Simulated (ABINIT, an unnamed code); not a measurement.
Planning a run of ABINIT 10.8.3.22 (patched build) on SrCl2 (Fm-3m). The input:

```
acell 3*1.0 Angstrom
rprim 
  -0.000000000000 3.488350000000 3.488350000000
  3.488350000000 -0.000000000000 3.488350000000
  3.488350000000 3.488350000000 -0.000000000000
ntypat 2
znucl 38 17
natom 3
typat 1 2 2
xred 
  0.000000000000 0.000000000000 0.000000000000
  0.250000000000 0.250000000000 0.250000000000
  0.750000000000 0.750000000000 0.750000000000
pp_dirpath "pseudos"
pseudos "Sr.upf, Cl.upf"
ecut 28
ngkpt 6 6 6
nshiftk 1
shiftk 0 0 0
kptopt 1
chksymbreak 0
nband 17
occopt 1
tolvrs 1e-10
nstep 60
prtwf 0
optforces 0
optstress 0
indata_prefix "in"
outdata_prefix "out"
tmpdata_prefix "tmp"
```

```sh
abinit run.abi > log
```

Estimate wall time and host memory on 1 MPI rank of Arm Neoverse V1, shared host.

It took 39 s; on shared hardware allow 20 s to 79 s. Peak host memory was 0.1 GiB.

[Paths, hosts, dates, memory and timing lines, banners, echoed tables and standing remarks are left out of the program output.]

[Logs are printed without paths, hosts, clocks, repeated set-up lines and the standing remarks that a program may print on its own settings, such as how far it seeks lower states.]

[Runs of the session that timed out or met a known fault of the program may be left out.]

[Hosts, paths, dates, database ids (printed as entryN), source tags and the programs' standing remarks are cut or masked in the printed files.]

[G0W0 gaps are taken among the corrected bands and points alone; a level outside them can change the order at an edge.]

[Where the unnamed code stands beside ABINIT at settings called matched, ABINIT's density can come from a denser mesh and the files from another edition; pairs whose starting gaps differed by over 0.03 eV were left out, so agreement reads better than it is.]
